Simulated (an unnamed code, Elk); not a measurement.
**Polarisability and absorbance of two-dimensional TiSeS (model structure)**

A sheet has no bulk dielectric constant, so the results for TiSeS (model structure) are given per area. The cell was made here by substitution or stacking, whether or not such a phase is known. The cell is first relaxed with the unnamed code.

Main program and level: Elk 11.2.3 (patched build); DFT, PBE, all-electron APW+lo, Dirac cores, scalar-relativistic bands, independent-particle optical response without local fields.

## (1) Set-up

The cell holds 3 atoms: 1 Se, 1 Ti and 1 S. Cell: a = 3.551 Å, b = 3.551 Å, c = 29.611 Å, α = 90.0°, β = 90.0°, γ = 120.0°. The S of the upper face replaced by Se in a single layer of TiS2. Vacuum lies along c. The height across the vacuum is the one that the program set for its solve, not the one typed.

Structure file:

```cif
data_structure
_symmetry_space_group_name_H-M 'P 1'
_symmetry_Int_Tables_number 1
_cell_length_a 3.5507
_cell_length_b 3.5507
_cell_length_c 29.6109
_cell_angle_alpha 90.000
_cell_angle_beta 90.000
_cell_angle_gamma 120.000
_cell_volume 323.31
loop_
_atom_site_label
_atom_site_type_symbol
_atom_site_fract_x
_atom_site_fract_y
_atom_site_fract_z
_atom_site_occupancy
Se1 Se 0.66667 0.33333 0.36656 1
Ti2 Ti 0.00000 0.00000 0.31757 1
S3 S 0.33333 0.66667 0.26844 1
```

## (2) Relaxation

The structure was built or cut out here, so it is relaxed before any spectrum is computed.

This step: DFT, PBE, plane-wave PAW, default files, scalar-relativistic, relaxation (unnamed code).

File input.yaml:

```yaml
crystal:
  lattice:
    - [3.5507349665, 2.9e-09, 0.0]
    - [-1.7753674857, 3.0750266816, 0.0]
    - [0.0, 0.0, 18.80316428]
  atoms:
    - { symbol: Se, position: [0.6666666667, 0.3333333333, 0.57725939] }
    - { symbol: Ti, position: [0.0, 0.0, 0.50009571] }
    - { symbol: S, position: [0.3333333333, 0.6666666667, 0.42274061] }
  periodic: [true, true, false]
kpoints:
  mp_grid: { grid: [7, 7, 1] }
scf:
  occupations: { method: fermi_dirac, width: 0.05 }
hamiltonian:
  xc: pbe
output:
  forces: true
  stress: true
relax:
  f_tol: 0.02
  max_steps: 50
  cell: {}
```

Run with:

```
> dft run input.yaml --threads 4 --pin off --max-ram 8192MiB --backend cpu --events-out ev --progress --plain --runs-dir out
```

Numbers of over 12 decimals in the logs are rounded to 6 here.

The log of the run:

```text
Warning: crystal.periodic: the lattice vector that does not repeat stood 0.000° off the slab's normal, 18.803 Å along it as the deck builds it. The run solves the slab on a vector along the normal, 29.611 Å long, with every atom where it was (on the deck's vector they left 15.90 Å outside them, and the widest stretch free of ions among them is 1.45 Å). A fractional position that the run reports is one of the run's ce [...]
crystal.periodic: the lattice vector that does not repeat stood 0.000° off the slab's normal, 18.803 Å along it as the deck builds it. The run solves the slab on a vector along the normal, 29.611 Å long, with every atom where it was (on the deck's vector they left 15.90 Å outside them, and the widest stretch free of ions among them is 1.45 Å). A fractional position that the run reports is one of the run's cell, which [...]
Engine: dft, aarch64-unknown-linux-gnu
Pseudopotentials: kind: paw
Pseudopotential: Se, paw, valence charge 16, recommended cutoff 420 eV (normal), Se.paw
Pseudopotential: Ti, paw, valence charge 12, recommended cutoff 420 eV (normal), Ti.paw
Pseudopotential: S, paw, valence charge 6, recommended cutoff 420 eV (normal), S.paw
Functional definition: PBE
  parameter kappa = 0.804
  parameter beta = 0.066725
  exchange = pbe_x(kappa = kappa, mu = beta*pi^2/3)
  correlation = pbe_c(beta = beta)
Crystal: 3 atoms, lattice volume = 323.310 Å³
Basis set: ecut = 420 eV, 6273 PW (Γ), exchange–correlation on 48×48×400 points (8 copies of the dense FFT grid, shifted against one another)
Bands: 21, of which v1, the nominal top of the filled ones, is band 17 counted from 1 (16 counted from 0)
Symmetry: 6 space group operations
Space group: P3m1 (ITA 156), of the structure as read, at distance tolerance 6.9e-5 Å
k-points: 8 of 49 (time reversal used)
Non-local potential: Se, projectors of the file, l = 0: 2, l = 1: 2, l = 2: 3, l = 3: 1
Non-local potential: Ti, projectors of the file, l = 0: 3, l = 1: 2, l = 2: 3, l = 3: 1
Non-local potential: S, projectors of the file, l = 0: 2, l = 1: 2, l = 2: 2
PAW form: soft (Blöchl's): semilocal exchange-correlation on the pseudo side does not see the compensation charge
PAW one-centre angular grid: Se, 590 points (default); XC on 64 Gauss nodes
PAW one-centre angular grid: Ti, 590 points (default); XC on 64 Gauss nodes
PAW one-centre angular grid: S, 110 points (default); XC on 64 Gauss nodes
Initial density: superposition of atomic densities (neutral atoms: chi_scale 0, normalization atom), corrected by the library's trained network
Initial wavefunctions: pseudopotential atomic-orbital guess
Functional: x = pbe(κ = 0.804, μ = 0.219515), c = pbe(β = 0.066725)
SCF iter   1: F=—  HF=-8874.300419 eV  |F-HF|=—  |Δ(HF+E_count)|=         —  Δρ=1.42e-3  dr2=4.26e-2  ethr=1.77e-3  ⟨swp⟩=11.5  Hψ=1134  notcnv=0
preconditioner: auto → LDOS  [insulator: Δε(μ)=0.736 eV  Ē_g=6.636 eV  σ=0.050 eV  W_gap=0.57  n_scr=16 (ndim 8)  ℏωp=8.3 eV  f_vac=0.775  D(μ)=1.17/eV (n_scr^D=6)  ε∞_Penn≈2.5  β→1.0]
SCF iter   2: F=—  HF=-8874.299324 eV  |F-HF|=—  |Δ(HF+E_count)|=   1.09e-3  Δρ=1.16e-3  dr2=2.02e-2  ethr=1.25e-4  ⟨swp⟩=3.1  Hψ=369  notcnv=0
SCF iter   3: F=—  HF=-8874.297494 eV  |F-HF|=—  |Δ(HF+E_count)|=   1.83e-3  Δρ=3.17e-4  dr2=1.00e-3  ethr=5.93e-5  ⟨swp⟩=2.8  Hψ=272  notcnv=0
SCF iter   4: F=—  HF=-8874.297412 eV  |F-HF|=—  |Δ(HF+E_count)|=   8.24e-5  Δρ=5.87e-5  dr2=1.25e-5  ethr=2.94e-6  ⟨swp⟩=3.0  Hψ=285  notcnv=0
SCF iter   5: F=—  HF=-8874.297370 eV  |F-HF|=—  |Δ(HF+E_count)|=   4.18e-5  Δρ=1.81e-5  dr2=2.43e-6  ethr=3.67e-8  ⟨swp⟩=3.5  Hψ=338  notcnv=0
SCF iter   6: F=—  HF=-8874.297371 eV  |F-HF|=—  |Δ(HF+E_count)|=   1.00e-6  Δρ=6.13e-6  dr2=1.30e-7  ethr=7.13e-9  ⟨swp⟩=3.0  Hψ=293  notcnv=0
SCF iter   7: F=-8874.297372 eV  HF=-8874.297372 eV  |F-HF|=1.21e-7  |Δ(HF+E_count)|=   3.34e-7  Δρ=1.67e-6  dr2=5.25e-9  ethr=2.94e-10  ⟨swp⟩=6.8  Hψ=751  notcnv=0
SCF 1 converged in 7 iterations: F = -8874.297372 eV  dr2 = 5.25e-9
  greatest PAW one-centre occupation: 1.000 electrons in one spin orbital (limit 2), on the Se atom at site 0 (counted from 0), in its partial waves of l = 2
relax step   1: F+E_penalty+E_count = -8874.29737168 eV  Δ(F+E_penalty+E_count) = +0.000e0 eV  max|allowed force component| = 1.782e0 eV/Å  Δτ_max = 0.0000 Å  P = -1.435 N/m  Ω = 323.310 Å³  fix = [c, alpha, beta]  reactions: c -0.000 N/m  (7 SCF iters, dr2 threshold 1.00e-7 eV, accepted)
Crystal: 3 atoms, lattice volume = 312.362 Å³
Basis set: ecut = 420 eV, 6069 PW (Γ), exchange–correlation on 48×48×400 points (8 copies of the dense FFT grid, shifted against one another)
Initial density: handed on by an earlier stage of this run
Initial wavefunctions: those handed on with the density
iter 1 solved again at ethr=2.43e-4 eV; its pass at ethr=3.10e-3 eV (dr2=8.25e-2 eV) is discarded
SCF iter   1: F=—  HF=-8874.466438 eV  |F-HF|=—  |Δ(HF+E_count)|=         —  Δρ=4.14e-3  dr2=8.25e-2  ethr=2.43e-4  ⟨swp⟩=1.9  Hψ=1315  notcnv=0
preconditioner: auto → LDOS  [insulator: Δε(μ)=0.560 eV  Ē_g=6.724 eV  σ=0.050 eV  W_gap=0.68  n_scr=16 (ndim 8)  ℏωp=8.4 eV  f_vac=0.770  D(μ)=1.12/eV (n_scr^D=6)  ε∞_Penn≈2.6  β→1.0]
SCF iter   2: F=—  HF=-8874.463570 eV  |F-HF|=—  |Δ(HF+E_count)|=   2.87e-3  Δρ=1.71e-3  dr2=3.91e-2  ethr=2.43e-4  ⟨swp⟩=3.2  Hψ=331  notcnv=0
SCF iter   3: F=—  HF=-8874.459186 eV  |F-HF|=—  |Δ(HF+E_count)|=   4.38e-3  Δρ=1.03e-3  dr2=1.36e-2  ethr=1.15e-4  ⟨swp⟩=2.8  Hψ=287  notcnv=0
SCF iter   4: F=—  HF=-8874.458064 eV  |F-HF|=—  |Δ(HF+E_count)|=   1.12e-3  Δρ=2.32e-4  dr2=2.30e-4  ethr=3.99e-5  ⟨swp⟩=2.1  Hψ=242  notcnv=0
SCF iter   5: F=—  HF=-8874.458023 eV  |F-HF|=—  |Δ(HF+E_count)|=   4.13e-5  Δρ=7.68e-5  dr2=4.13e-5  ethr=6.78e-7  ⟨swp⟩=3.2  Hψ=333  notcnv=0
SCF iter   6: F=—  HF=-8874.458027 eV  |F-HF|=—  |Δ(HF+E_count)|=   4.27e-6  Δρ=2.72e-5  dr2=2.05e-6  ethr=1.22e-7  ⟨swp⟩=2.8  Hψ=268  notcnv=0
SCF iter   7: F=-8874.458031 eV  HF=-8874.458031 eV  |F-HF|=5.32e-7  |Δ(HF+E_count)|=   3.93e-6  Δρ=6.74e-6  dr2=9.25e-8  ethr=8.82e-10  ⟨swp⟩=7.4  Hψ=782  notcnv=0
SCF 2 converged in 7 iterations: F = -8874.458031 eV  dr2 = 9.25e-8
relax step   2: F+E_penalty+E_count = -8874.45803136 eV  Δ(F+E_penalty+E_count) = -1.607e-1 eV  max|allowed force component| = 3.001e-1 eV/Å  Δτ_max = 0.0892 Å  P = -1.000 N/m  Ω = 312.362 Å³  energy of the carried Pulay correction = +1.341e-4 eV  fix = [c, alpha, beta]  reactions: c -0.000 N/m  (7 SCF iters, dr2 threshold 3.00e-7 eV, accepted)
Crystal: 3 atoms, lattice volume = 308.895 Å³
Basis set: ecut = 420 eV, 6021 PW (Γ), exchange–correlation on 48×48×400 points (8 copies of the dense FFT grid, shifted against one another)
iter 1 solved again at ethr=9.34e-5 eV; its pass at ethr=3.10e-3 eV (dr2=3.17e-2 eV) is discarded
SCF iter   1: F=—  HF=-8874.465609 eV  |F-HF|=—  |Δ(HF+E_count)|=         —  Δρ=2.00e-3  dr2=3.33e-2  ethr=9.34e-5  ⟨swp⟩=2.0  Hψ=1222  notcnv=0
preconditioner: auto → LDOS  [insulator: Δε(μ)=0.567 eV  Ē_g=6.838 eV  σ=0.050 eV  W_gap=0.68  n_scr=16 (ndim 8)  ℏωp=8.5 eV  f_vac=0.773  D(μ)=1.13/eV (n_scr^D=6)  ε∞_Penn≈2.5  β→1.0]
SCF iter   2: F=—  HF=-8874.467973 eV  |F-HF|=—  |Δ(HF+E_count)|=   2.36e-3  Δρ=2.48e-3  dr2=6.79e-2  ethr=9.34e-5  ⟨swp⟩=2.6  Hψ=266  notcnv=0
SCF iter   3: F=—  HF=-8874.461320 eV  |F-HF|=—  |Δ(HF+E_count)|=   6.65e-3  Δρ=3.83e-4  dr2=6.74e-4  ethr=9.34e-5  ⟨swp⟩=2.9  Hψ=292  notcnv=0
SCF iter   4: F=—  HF=-8874.461148 eV  |F-HF|=—  |Δ(HF+E_count)|=   1.72e-4  Δρ=1.09e-4  dr2=6.67e-5  ethr=1.98e-6  ⟨swp⟩=3.4  Hψ=299  notcnv=0
SCF iter   5: F=—  HF=-8874.461171 eV  |F-HF|=—  |Δ(HF+E_count)|=   2.37e-5  Δρ=3.86e-5  dr2=8.69e-6  ethr=1.96e-7  ⟨swp⟩=3.0  Hψ=301  notcnv=0
SCF iter   6: F=—  HF=-8874.461173 eV  |F-HF|=—  |Δ(HF+E_count)|=   1.39e-6  Δρ=1.41e-5  dr2=8.75e-7  ethr=2.56e-8  ⟨swp⟩=2.9  Hψ=270  notcnv=0
SCF iter   7: F=-8874.461174 eV  HF=-8874.461174 eV  |F-HF|=3.01e-8  |Δ(HF+E_count)|=   1.24e-6  Δρ=3.06e-6  dr2=5.69e-8  ethr=8.82e-10  ⟨swp⟩=6.8  Hψ=720  notcnv=0
SCF 3 converged in 7 iterations: F = -8874.461174 eV  dr2 = 5.69e-8
relax step   3: F+E_penalty+E_count = -8874.46117401 eV  Δ(F+E_penalty+E_count) = -3.143e-3 eV  max|allowed force component| = 2.812e-1 eV/Å  Δτ_max = 0.0364 Å  P = +0.395 N/m  Ω = 308.895 Å³  energy of the carried Pulay correction = +1.775e-4 eV  fix = [c, alpha, beta]  reactions: c +0.000 N/m  (7 SCF iters, dr2 threshold 3.00e-7 eV, accepted)
[...]
relax step   4: F+E_penalty+E_count = -8874.46550494 eV  Δ(F+E_penalty+E_count) = -4.331e-3 eV  max|allowed force component| = 2.383e-2 eV/Å  Δτ_max = 0.0219 Å  P = -0.060 N/m  Ω = 308.781 Å³  energy of the carried Pulay correction = +1.790e-4 eV  fix = [c, alpha, beta]  reactions: c -0.000 N/m  (7 SCF iters, dr2 threshold 3.00e-7 eV, accepted)
[...]
relax step   5: F+E_penalty+E_count = -8874.46554859 eV  Δ(F+E_penalty+E_count) = -4.365e-5 eV  max|allowed force component| = 4.606e-3 eV/Å  Δτ_max = 0.0016 Å  P = -0.005 N/m  Ω = 308.591 Å³  energy of the carried Pulay correction = +1.814e-4 eV  fix = [c, alpha, beta]  reactions: c -0.000 N/m  (5 SCF iters, dr2 threshold 3.55e-8 eV, accepted)
Initial wavefunctions: pseudopotential atomic-orbital guess (no wavefunctions were taken with the density)
iter 1 solved again at ethr=8.26e-7 eV; its pass at ethr=3.10e-3 eV (dr2=2.81e-4 eV) is discarded
SCF iter   1: F=—  HF=-8874.465355 eV  |F-HF|=—  |Δ(HF+E_count)|=         —  Δρ=1.61e-5  dr2=1.17e-7  ethr=8.26e-7  ⟨swp⟩=4.9  Hψ=1744  notcnv=0
eigensolver tolerance schedule: the retry pair's looser diagonalisation over-reported the residual by 2394.14 of it (diagonalisation noise at 1.76 of the residual, at the tolerance the schedule requests for it); recorded, not acted on — ethr = c·dr2/N_el stays at c = 1.0e-1
preconditioner: auto → LDOS  [insulator: Δε(μ)=0.535 eV  Ē_g=6.839 eV  σ=0.050 eV  W_gap=0.68  n_scr=16 (ndim 8)  ℏωp=8.5 eV  f_vac=0.772  D(μ)=1.12/eV (n_scr^D=6)  ε∞_Penn≈2.5  β→1.0]
SCF iter   2: F=—  HF=-8874.465337 eV  |F-HF|=—  |Δ(HF+E_count)|=   1.79e-5  Δρ=5.39e-6  dr2=8.94e-8  ethr=3.45e-10  ⟨swp⟩=4.4  Hψ=507  notcnv=0
SCF iter   3: F=—  HF=-8874.465337 eV  |F-HF|=—  |Δ(HF+E_count)|=   5.57e-8  Δρ=2.04e-6  dr2=1.10e-8  ethr=2.63e-10  ⟨swp⟩=2.6  Hψ=333  notcnv=0
SCF iter   4: F=—  HF=-8874.465337 eV  |F-HF|=—  |Δ(HF+E_count)|=   1.10e-8  Δρ=3.98e-7  dr2=1.17e-9  ethr=3.24e-11  ⟨swp⟩=4.0  Hψ=428  notcnv=0
SCF iter   5: F=—  HF=-8874.465337 eV  |F-HF|=—  |Δ(HF+E_count)|=  9.75e-10  Δρ=1.28e-7  dr2=1.11e-10  ethr=3.43e-12  ⟨swp⟩=3.4  Hψ=354  notcnv=0
SCF iter   6: F=—  HF=-8874.465337 eV  |F-HF|=—  |Δ(HF+E_count)|=  3.31e-10  Δρ=7.90e-8  dr2=5.41e-11  ethr=1.00e-12  ⟨swp⟩=2.5  Hψ=218  notcnv=0
SCF iter   7: F=-8874.465337 eV  HF=-8874.465337 eV  |F-HF|=2.00e-10  |Δ(HF+E_count)|=  2.06e-10  Δρ=3.70e-8  dr2=1.11e-11  ethr=1.00e-12  ⟨swp⟩=7.5  Hψ=953  notcnv=0
SCF 6 converged in 7 iterations: F = -8874.465337 eV  dr2 = 1.11e-11
relax step   6: F+E_penalty+E_count = -8874.46533705 eV  Δ(F+E_penalty+E_count) = +2.115e-4 eV  max|allowed force component| = 4.713e-3 eV/Å  Δτ_max = 0.0000 Å  P = -0.003 N/m  Ω = 308.591 Å³  fix = [c, alpha, beta]  reactions: c -0.000 N/m  stress off target by 2.61e-3 N/m on what of the cell is left free  SCF on the basis re-selected at this cell (its energy is not comparable with the rows above)  (7 SCF iters)
basis re-selected at this cell: Δ(F+E_penalty+E_count) = +2.115e-4 eV, ΔP = +0.002 N/m vs the last step (what re-selecting the basis moved, of the pressure what is left beyond the Pulay correction that the steps carried, after the strain that the cell walked since its last selection, with what the two solves' SCF thresholds leave and, on support functions, any second-order correction that the steps lacked; it is no m [...]
SCF converged after 7 iterations
Free energy (F): -8874.465337 eV
Harris-Foulkes:  -8874.465337 eV  (|F-HF|=2.00e-10)
Internal energy: -8874.456943 eV  (E = F + TS)
E sigma→0 (E₀):  -8874.461140 eV
Entropy (-TS):   -0.008394 eV (-2.798 meV/atom)
Fermi energy:    -5.441641 eV
--- Per-component energies (eV) ---
  E_band       = -1059.785587
  E_kinetic    = 496.639356
  E_local      = -63519.714572  (includes V_loc(G=0)·N_el)
  E_nonlocal   = -561.087836
  E_hartree    = 31393.698044
  E_xc         = -299.303857
  E_vxc        = -308.173034  (∫ρ·V_xc dr)
  E_paw        = -3557.953748  (= ΣΔE_a)
  E_vpaw       = 45.155037  (= ΣTr[D̂ρ^β])
  E_aug_tail   = -0.000484  (compensation charges beyond the density's cutoff)
  E_ewald      = 27173.266155
  E_smearing   = -0.008394  (= −TS)
  E_closure    = -0.000000  (closes the sum)
  Σ components = -8874.465337   (vs F -8874.465337, Δ=0.00e0)
--- Forces (eV/Å), atoms counted from 1 ---
  atom   1  Se     0.00000000    -0.00000000     0.00471339
  atom   2  Ti    -0.00000000     0.00000000    -0.00326551
  atom   3  S     -0.00000000     0.00000000    -0.00144761
  max |Σ_I F_I| component: 2.69e-7 eV/Å
--- 2D stress c σ (N/m, compression-positive) ---
       -0.002614       0.000000       0.000000
        0.000000      -0.002614       0.000000
        0.000000       0.000000      -0.000000
  P = ½ c Tr σ = -0.0026 N/m
--- Relaxed structure (5 steps of the walk, 5 accepted, 1 SCFs on fresh bases) ---
  F+E_penalty+E_count = -8874.46533705 eV   max|allowed force component| = 4.713e-3 eV/Å   (the final SCF, on the basis selected at the relaxed cell)
  cell:  # Å, volume = 308.5912 Å³
    - [3.468972, 2.7985469279995565e-9, 0]
    - [-1.734486, 3.004218, 0]
    - [0, 0, 29.610884]
  atoms:
    - { symbol: Se, position: [0.666667, 0.333333, 0.369369] }
    - { symbol: Ti, position: [2.0300208729587026e-18, 0, 0.314276] }
    - { symbol: S, position: [0.333333, 0.666667, 0.268928] }
```

It took 8.6 s on 4 threads of Arm Neoverse V1, shared host; peak memory 0.56 GiB.

With the open boundary the program solves in a cell lengthened to 29.6 Å along the normal; volumes below are of that cell.

The steps of the relaxation:

| step | energy less that of the first step (eV) | largest force component (eV/Å) | volume (Å³) |
| --- | --- | --- | --- |
| 1 | 0.0000 | 1.7816 | 323.31 |
| 2 | -0.1607 | 0.3001 | 312.36 |
| 3 | -0.1638 | 0.2812 | 308.89 |
| 4 | -0.1681 | 0.0238 | 308.78 |
| 5 | -0.1682 | 0.0046 | 308.59 |
| 6* | -0.1680 | 0.0047 | 308.59 |

Relaxation steps marked * repeat the geometry before them on a plane-wave basis chosen anew for their cell, so energy and pressure can jump there.

The run keeps the 6 symmetry operations that it works with, so distortions that break them were not tested.

| cell as run | before | after | change |
| --- | --- | --- | --- |
| a (Å) | 3.551 | 3.469 | -2.3 % |
| b (Å) | 3.551 | 3.469 | -2.3 % |

The atoms that moved most (Å, along periodic axes as changes of fractional coordinates times the final cell, across vacuum about the mean position):

| atom | dx | dy | dz | length |
| --- | --- | --- | --- | --- |
| Ti2 | 0.000 | 0.000 | -0.097 | 0.097 |
| Se1 | 0.000 | 0.000 | 0.083 | 0.083 |
| S3 | 0.000 | 0.000 | 0.014 | 0.014 |

Final coordinates:

```xyz
3
Lattice="3.4690 0.0000 0.0000 -1.7345 3.0042 0.0000 0.0000 0.0000 29.6109" Properties=species:S:1:pos:R:3
Se    1.7345    1.0014   10.9374
Ti    0.0000    0.0000    9.3060
S     0.0000    2.0028    7.9632
```

The relaxation ends with a largest force component of 0.0047 eV/Å.

[end of part 1 of 2]

[Machine, clock and banner lines and Python warnings are left out of the logs.]

[Logs are printed without paths, hosts, clocks, repeated set-up lines and the standing remarks that a program may print on its own settings, such as how far it seeks lower states.]

[Hosts, paths, dates, database ids (printed as entryN), source tags and the programs' standing remarks are cut or masked in the printed files.]
